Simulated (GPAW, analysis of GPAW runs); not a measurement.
# Local vibrational mode of the N3VH centre in diamond (PBE) (GPAW), part 4 of 5

How near does this set-up come to the measured local vibrational mode? Subject: N3VH centre in diamond. Set-up: PBE, plane waves 500 eV, 32-site cell, PBE lattice, k: the zone centre alone, smearing 1.0 eV. The model is a cell of 32 host atoms with 1 site emptied, N put on another atom's site, N put on another atom's site, N put on another atom's site and H put in between. The frequencies come from force constants among the defect atom and its neighbours, with the masses of the isotopes named.

GPAW 26.7.0; PBE, plane waves 500 eV, 32-site cell, PBE lattice, k: the zone centre alone, smearing 1.0 eV.

So far: The starting structure; Relaxation, charge 0; Atom N22 moved by −0.015 A along y; Atom N22 moved by 0.015 A along y; Atom N22 moved by 0.015 A along x; Atom N22 moved by −0.015 A along x.

### Step 7. Atom C31 moved by 0.015 A along x

This step: GPAW plane-wave PAW DFT, PBE; single point of a defect supercell.

File run.py:

```python
import numpy as np
from ase.io import read, write
from ase.parallel import parprint, world
from gpaw import GPAW, PW

atoms = read('POSCAR')
calc = GPAW(mode=PW(500),
            xc='PBE',
            kpts={'size': (1, 1, 1), 'gamma': True},
            occupations={'name': 'fermi-dirac', 'width': 1.0},
            nbands=72,
            convergence={'density': 1e-06, 'forces': 0.0001},
            maxiter=150,
            symmetry='off',
            txt='gpaw.txt')
atoms.calc = calc
energy = atoms.get_potential_energy()
forces = atoms.get_forces()
parprint(f'Energy: {energy:.6f} eV, largest force {np.linalg.norm(forces, axis=1).max():.4f} eV/A')
calc.write('gs.gpw')
write('final.xyz', atoms)
for s in range(calc.get_number_of_spins()):
    parprint('Levels (eV), spin', s, calc.get_eigenvalues(kpt=0, spin=s)[-16:].round(3))
```

File POSCAR:

```
C  N  C  N  C  H 
 1.0000000000000000
    -3.5719578546040025    3.5719578546040025    3.5719578546040021
     3.5719578546040021   -3.5719578546040038    3.5719578546040016
     3.5719578546040029    3.5719578546040029   -3.5719578546040016
 C   N   C   N   C   H  
  21   1   2   2   5   1
Direct
  0.0003637150976810  0.0004341652570174  0.4996586403446979
  0.0006822868855686  0.2563660007409355  0.2556246230125878
[... 2 atom lines left out ...]
  0.2562946001224563  0.0007588639369040  0.2556282624732222
[... 1 atom line left out ...]
  0.2452261254625329  0.4995097990028790  0.7438069689359607
  0.2451292220235538  0.7443691396226647  0.4987853993583914
[... 1 atom line left out ...]
  0.4994417858823750  0.2453306801675996  0.7438093443839209
[... 2 atom lines left out ...]
  0.7442931112900094  0.2452001425131873  0.4987708121202096
  0.7443759664109397  0.4994934340281568  0.2445969747022282
[... 7 atom lines left out ...]
  0.2258564778305424  0.4999467078532980  0.4993565245180487
[... 2 atom lines left out ...]
  0.4998825525610667  0.2259576184415755  0.4993515412565644
  0.4997926382862986  0.4998577776326936  0.2252753637512358
[... 4 atom lines left out ...]
  0.7654976615907289  0.7677557005509602  0.7671234016572066
  0.5912238402471642  0.5916833613464639  0.5907423787994085
```

Command:

```
OMP_NUM_THREADS=1 gpaw python run.py > stdout
```

The program printed:

```text
__  _  _
 | _ |_)|_||  |
 |__||  | ||/\| - 26.7.0

Input parameters:
  mode=PW(ecut=500.0),
  convergence={'density': 1e-06, 'forces': 0.0001},
  kpts=MonkhorstPack(size=(1, 1, 1), gamma=True),
  maxiter=150,
  nbands=72,
  occupations=Occupations(name='fermi-dirac', width=1.0),
  symmetry=Symmetry(point_group=False, time_reversal=False),
  xc=XC(name='PBE')

Diagonalizing LCAO Hamiltonian
Converting LCAO to pw mode

             C
           C  C
            C CC C   C
             C NC  H
         C      N C
           C C   C CNC
              C C    CCC
               C C      C C
                  C

Atoms  # Å, Bohr magnetons
|    | symbol |         x |         y |         z |    initial magnetic moments |
|----|--------|-----------|-----------|-----------|-----------------------------|
|  0 |      C |  1.785011 |  1.784508 | -1.781910 | ( 0.0000,  0.0000,  0.0000) |
|  1 |      C |  1.826372 | -0.000211 |  0.005085 | ( 0.0000,  0.0000,  0.0000) |
|  2 |      C |  1.785179 | -1.788683 |  1.790471 | ( 0.0000,  0.0000,  0.0000) |
[...]
| 21 |      N |  2.762719 |  0.804642 |  0.808858 | ( 0.0000,  0.0000,  0.0000) |
[...]
| 24 |      N |  0.805214 |  2.762111 |  0.809008 | ( 0.0000,  0.0000,  0.0000) |
| 25 |      N |  0.804907 |  0.804441 |  2.766035 | ( 0.0000,  0.0000,  0.0000) |
[...]
| 29 |      C | -0.913847 |  0.877527 |  4.486496 | ( 0.0000,  0.0000,  0.0000) |
| 30 |      C |  2.748198 |  2.732067 |  2.736584 | ( 0.0000,  0.0000,  0.0000) |
| 31 |      H |  2.111748 |  2.108465 |  2.115188 | ( 0.0000,  0.0000,  0.0000) |

Unit cell  # Å
| periodic |         x |         y |         z |  lengths |     angles |
|----------|-----------|-----------|-----------|----------|------------|
|      yes | -3.571958 |  3.571958 |  3.571958 | 6.186812 | 109.471221 |
|      yes |  3.571958 | -3.571958 |  3.571958 | 6.186812 | 109.471221 |
|      yes |  3.571958 |  3.571958 | -3.571958 | 6.186812 | 109.471221 |

Number of symmetries: 1
Symmetry operations  # r_c * U_cc + t_c -> r_c
|   | kind |            matrix            |
|---|------|------------------------------|
| 0 |  E   |  1, 0, 0,  0, 1, 0,  0, 0, 1 |

BZ-sampling:
  Number of BZ points: 1
  Number of IBZ points: 1

  Monkhorst-Pack size: [1, 1, 1]
  Monkhorst-Pack shift: [0, 0, 0]

K-points  # in reciprocal-cell coordinates
|   |                                coordinates |     weight |
|---|--------------------------------------------|------------|
| 0 | (  0.00000000,   0.00000000,   0.00000000) | 1.00000000 |

Plane wave coefficients: 2293
Cutoff: 500.0 eV

Spin-components: 1 (collinear spins)
Bands:           72
Projectors:      158
Spin-degeneracy: 2
Datatype:        float64

Density:
  Valence electrons: 128.0
  Components: 1
  Grid points: [32 32 32]
  Charge: 0.0  # |e|

Potential:
  Grid points: [32 32 32]

species:
  C:
    name:    Carbon
    Z:       6.0
    valence: 4
    core:    2
    charge:  0.0  # [|e|]
    compensation charges:
      type: gauss
      rc: 0.20  # [Å]
      lmax: 2
    cutoffs:
      filter: 1.14  # [Å]
      core: 1.14  # [Å]
    projectors
    | kind |    occ | energy [eV] | rcut [Å] |
    |------|--------|-------------|----------|
    |   2s |  2.000 |     -13.751 |    0.635 |
    |   2p |  2.000 |      -5.284 |    0.635 |
    |    s |        |      13.461 |    0.635 |
    |    p |        |      21.927 |    0.635 |
    |    d |        |       0.000 |    0.635 |

    Using partial waves for C as LCAO basis

  N:
    name:    Nitrogen
    Z:       7.0
    valence: 5
    core:    2
    charge:  0.0  # [|e|]
    compensation charges:
      type: gauss
      rc: 0.18  # [Å]
      lmax: 2
    cutoffs:
      filter: 1.11  # [Å]
      core: 0.96  # [Å]
    projectors
    | kind |    occ | energy [eV] | rcut [Å] |
    |------|--------|-------------|----------|
    |   2s |  2.000 |     -18.583 |    0.603 |
    |   2p |  3.000 |      -7.089 |    0.529 |
    |    s |        |       8.629 |    0.603 |
    |    p |        |      20.123 |    0.529 |
    |    d |        |       0.000 |    0.577 |

    Using partial waves for N as LCAO basis

  H:
    name:    Hydrogen
    Z:       1.0
    valence: 1
    core:    0
    charge:  0.0  # [|e|]
    compensation charges:
      type: gauss
      rc: 0.15  # [Å]
      lmax: 2
    cutoffs:
      filter: 0.85  # [Å]
      core: 0.53  # [Å]
    projectors
    | kind |    occ | energy [eV] | rcut [Å] |
    |------|--------|-------------|----------|
    |   1s |  1.000 |      -6.494 |    0.476 |
    |    s |        |      20.717 |    0.476 |
    |    p |        |       0.000 |    0.476 |

    Using partial waves for H as LCAO basis

Reference energy: -33231.241908  # eV

eigensolver:
  PPCG
  Converge bands: occupied
  niter=2

density mixing:
  MSR1-Mixer
  Pratt-step length: 0.05
  Maximum mixing coefficient: 0.75
  Old densities: 10
  SVD Regularization: 0.005
  Good broyden scale: 1.0
  Trust region scale: 1.0
  Backstep threshold: 4.0
  History deletion threshold: 6.0
  Fourier metric: weight=20.0, sigma=0.015

occupation numbers:
  Fermi-Dirac:
    width: 1.0000  # eV

poisson solver:
  ecut: 4000.0  # eV

xc functional:
  name: PBE with 2 nearest neighbor stencil

Initialization done in: 5.671 s

convergence criteria:
- Maximum integral of absolute [dens]ity change: 1e-06 electrons / valence electron
- Maximum change in the atomic [forces] across last 2 cycles: 0.0001 eV/Ang OR
Maximum error relative to the maximum force is below inf
- Maximum [total energy] change in last 3 cyles: 0.0005 eV / valence electron
- Maximum integral of absolute [eigenst]ate change: 4e-08 eV^2 / valence electron
maximum number of iterations: 150

SCF iterations
|iter     | |      energy | eigst |  dens |force |
|---------|-|-------------|-------|-------|------|
|iter:   1| | -280.203819 | +0.21 |       |      |
|iter:   2| | -279.095643 | -1.70 | -0.81 |      |
|iter:   3| | -272.190604 | -1.12 | -0.84 |      |
|iter:   4| | -271.780354 | -1.41 | -1.43 |      |
|iter:   5| | -271.730004 | -1.99 | -1.96 |      |
|iter:   6| | -271.714711 | -3.22 | -2.33 |      |
|iter:   7| | -271.717665c| -3.55 | -2.83 |      |
|iter:   8| | -271.716845c| -3.67 | -3.31 |      |
|iter:   9| | -271.716316c| -3.75 | -3.89 |      |
[...]
[... 130 further cycles ...]
[...]
|iter: 149| | -271.710862c| -5.96 | -4.29 |      |
|iter: 150| | -271.710847c| -5.80 | -4.28 |      |
```

Run time: 2.6 min. Hardware: 1 MPI rank of Arm Neoverse V1, shared host; peak memory 0.27 GiB.

No converged result was reached; the numbers in the log don't describe the system.

### Step 8. Atom H32 moved by 0.015 A along x

This step: GPAW plane-wave PAW DFT, PBE; single point of a defect supercell.

run.py is that of step 7.

POSCAR, as its differences from that of step 7:

```diff
@@ -26,3 +26,3 @@
 [... 4 atom lines left out ...]
-  0.7654976615907289  0.7677557005509602  0.7671234016572066
-  0.5912238402471642  0.5916833613464639  0.5907423787994085
+  0.7654976615907289  0.7656560117233517  0.7650237128295982
+  0.5912238402471642  0.5937830501740723  0.5928420676270169
```

The program printed:

```text
__  _  _
 | _ |_)|_||  |
 |__||  | ||/\| - 26.7.0

Input parameters:
  mode=PW(ecut=500.0),
  convergence={'density': 1e-06, 'forces': 0.0001},
  kpts=MonkhorstPack(size=(1, 1, 1), gamma=True),
  maxiter=150,
  nbands=72,
  occupations=Occupations(name='fermi-dirac', width=1.0),
  symmetry=Symmetry(point_group=False, time_reversal=False),
  xc=XC(name='PBE')

Diagonalizing LCAO Hamiltonian
Converting LCAO to pw mode

             C
           C  C
            C CC C   C
             C NC  H
         C      N C
           C C   C CNC
              C C    CCC
               C C      C C
                  C

Atoms  # Å, Bohr magnetons
|    | symbol |         x |         y |         z |    initial magnetic moments |
|----|--------|-----------|-----------|-----------|-----------------------------|
|  0 |      C |  1.785011 |  1.784508 | -1.781910 | ( 0.0000,  0.0000,  0.0000) |
|  1 |      C |  1.826372 | -0.000211 |  0.005085 | ( 0.0000,  0.0000,  0.0000) |
|  2 |      C |  1.785179 | -1.788683 |  1.790471 | ( 0.0000,  0.0000,  0.0000) |
[...]
| 21 |      N |  2.762719 |  0.804642 |  0.808858 | ( 0.0000,  0.0000,  0.0000) |
[...]
| 24 |      N |  0.805214 |  2.762111 |  0.809008 | ( 0.0000,  0.0000,  0.0000) |
| 25 |      N |  0.804907 |  0.804441 |  2.766035 | ( 0.0000,  0.0000,  0.0000) |
[...]
| 29 |      C | -0.913847 |  0.877527 |  4.486496 | ( 0.0000,  0.0000,  0.0000) |
| 30 |      C |  2.733198 |  2.732067 |  2.736584 | ( 0.0000,  0.0000,  0.0000) |
| 31 |      H |  2.126748 |  2.108465 |  2.115188 | ( 0.0000,  0.0000,  0.0000) |

Unit cell  # Å
| periodic |         x |         y |         z |  lengths |     angles |
|----------|-----------|-----------|-----------|----------|------------|
|      yes | -3.571958 |  3.571958 |  3.571958 | 6.186812 | 109.471221 |
|      yes |  3.571958 | -3.571958 |  3.571958 | 6.186812 | 109.471221 |
|      yes |  3.571958 |  3.571958 | -3.571958 | 6.186812 | 109.471221 |

Number of symmetries: 1
Symmetry operations  # r_c * U_cc + t_c -> r_c
|   | kind |            matrix            |
|---|------|------------------------------|
| 0 |  E   |  1, 0, 0,  0, 1, 0,  0, 0, 1 |

BZ-sampling:
  Number of BZ points: 1
  Number of IBZ points: 1

  Monkhorst-Pack size: [1, 1, 1]
  Monkhorst-Pack shift: [0, 0, 0]

K-points  # in reciprocal-cell coordinates
|   |                                coordinates |     weight |
|---|--------------------------------------------|------------|
| 0 | (  0.00000000,   0.00000000,   0.00000000) | 1.00000000 |

Plane wave coefficients: 2293
Cutoff: 500.0 eV

Spin-components: 1 (collinear spins)
Bands:           72
Projectors:      158
Spin-degeneracy: 2
Datatype:        float64

Density:
  Valence electrons: 128.0
  Components: 1
  Grid points: [32 32 32]
  Charge: 0.0  # |e|

Potential:
  Grid points: [32 32 32]

species:
  C:
    name:    Carbon
    Z:       6.0
    valence: 4
    core:    2
    charge:  0.0  # [|e|]
    compensation charges:
      type: gauss
      rc: 0.20  # [Å]
      lmax: 2
    cutoffs:
      filter: 1.14  # [Å]
      core: 1.14  # [Å]
    projectors
    | kind |    occ | energy [eV] | rcut [Å] |
    |------|--------|-------------|----------|
    |   2s |  2.000 |     -13.751 |    0.635 |
    |   2p |  2.000 |      -5.284 |    0.635 |
    |    s |        |      13.461 |    0.635 |
    |    p |        |      21.927 |    0.635 |
    |    d |        |       0.000 |    0.635 |

    Using partial waves for C as LCAO basis

  N:
    name:    Nitrogen
    Z:       7.0
    valence: 5
    core:    2
    charge:  0.0  # [|e|]
    compensation charges:
      type: gauss
      rc: 0.18  # [Å]
      lmax: 2
    cutoffs:
      filter: 1.11  # [Å]
      core: 0.96  # [Å]
    projectors
    | kind |    occ | energy [eV] | rcut [Å] |
    |------|--------|-------------|----------|
    |   2s |  2.000 |     -18.583 |    0.603 |
    |   2p |  3.000 |      -7.089 |    0.529 |
    |    s |        |       8.629 |    0.603 |
    |    p |        |      20.123 |    0.529 |
    |    d |        |       0.000 |    0.577 |

    Using partial waves for N as LCAO basis

  H:
    name:    Hydrogen
    Z:       1.0
    valence: 1
    core:    0
    charge:  0.0  # [|e|]
    compensation charges:
      type: gauss
      rc: 0.15  # [Å]
      lmax: 2
    cutoffs:
      filter: 0.85  # [Å]
      core: 0.53  # [Å]
    projectors
    | kind |    occ | energy [eV] | rcut [Å] |
    |------|--------|-------------|----------|
    |   1s |  1.000 |      -6.494 |    0.476 |
    |    s |        |      20.717 |    0.476 |
    |    p |        |       0.000 |    0.476 |

    Using partial waves for H as LCAO basis

Reference energy: -33231.241908  # eV

eigensolver:
  PPCG
  Converge bands: occupied
  niter=2

density mixing:
  MSR1-Mixer
  Pratt-step length: 0.05
  Maximum mixing coefficient: 0.75
  Old densities: 10
  SVD Regularization: 0.005
  Good broyden scale: 1.0
  Trust region scale: 1.0
  Backstep threshold: 4.0
  History deletion threshold: 6.0
  Fourier metric: weight=20.0, sigma=0.015

occupation numbers:
  Fermi-Dirac:
    width: 1.0000  # eV

poisson solver:
  ecut: 4000.0  # eV

xc functional:
  name: PBE with 2 nearest neighbor stencil

Initialization done in: 5.731 s

convergence criteria:
- Maximum integral of absolute [dens]ity change: 1e-06 electrons / valence electron
- Maximum change in the atomic [forces] across last 2 cycles: 0.0001 eV/Ang OR
Maximum error relative to the maximum force is below inf
- Maximum [total energy] change in last 3 cyles: 0.0005 eV / valence electron
- Maximum integral of absolute [eigenst]ate change: 4e-08 eV^2 / valence electron
maximum number of iterations: 150

SCF iterations
|iter     | |      energy | eigst |  dens |force |
|---------|-|-------------|-------|-------|------|
|iter:   1| | -280.234929 | +0.21 |       |      |
|iter:   2| | -279.124211 | -1.70 | -0.81 |      |
|iter:   3| | -272.204255 | -1.12 | -0.84 |      |
|iter:   4| | -271.789558 | -1.41 | -1.43 |      |
|iter:   5| | -271.740729 | -1.99 | -1.96 |      |
|iter:   6| | -271.725359 | -3.23 | -2.33 |      |
|iter:   7| | -271.728224c| -3.56 | -2.82 |      |
|iter:   8| | -271.727404c| -3.68 | -3.31 |      |
|iter:   9| | -271.726858c| -3.76 | -3.89 |      |
[...]
[... 130 further cycles ...]
[...]
|iter: 149| | -271.721381c| -5.90 | -4.34 |      |
|iter: 150| | -271.721364c| -5.91 | -4.48 |      |
```

Elapsed: 2.6 min, on 1 MPI rank; peak memory 0.27 GiB.

The run stopped without converging, so none of its numbers is a property of the system.

(Continued in part 5 of 5.)

[Logs are printed without paths, hosts, clocks, repeated set-up lines and the standing remarks that a program may print on its own settings, such as how far it seeks lower states.]

[Hosts, paths, dates, database ids (printed as entryN), source tags and the programs' standing remarks are cut or masked in the printed files.]

[For some hosts the program warned that the k-mesh of the response run may be too coarse for force constants and the static dielectric constant; such warnings are not shown here.]
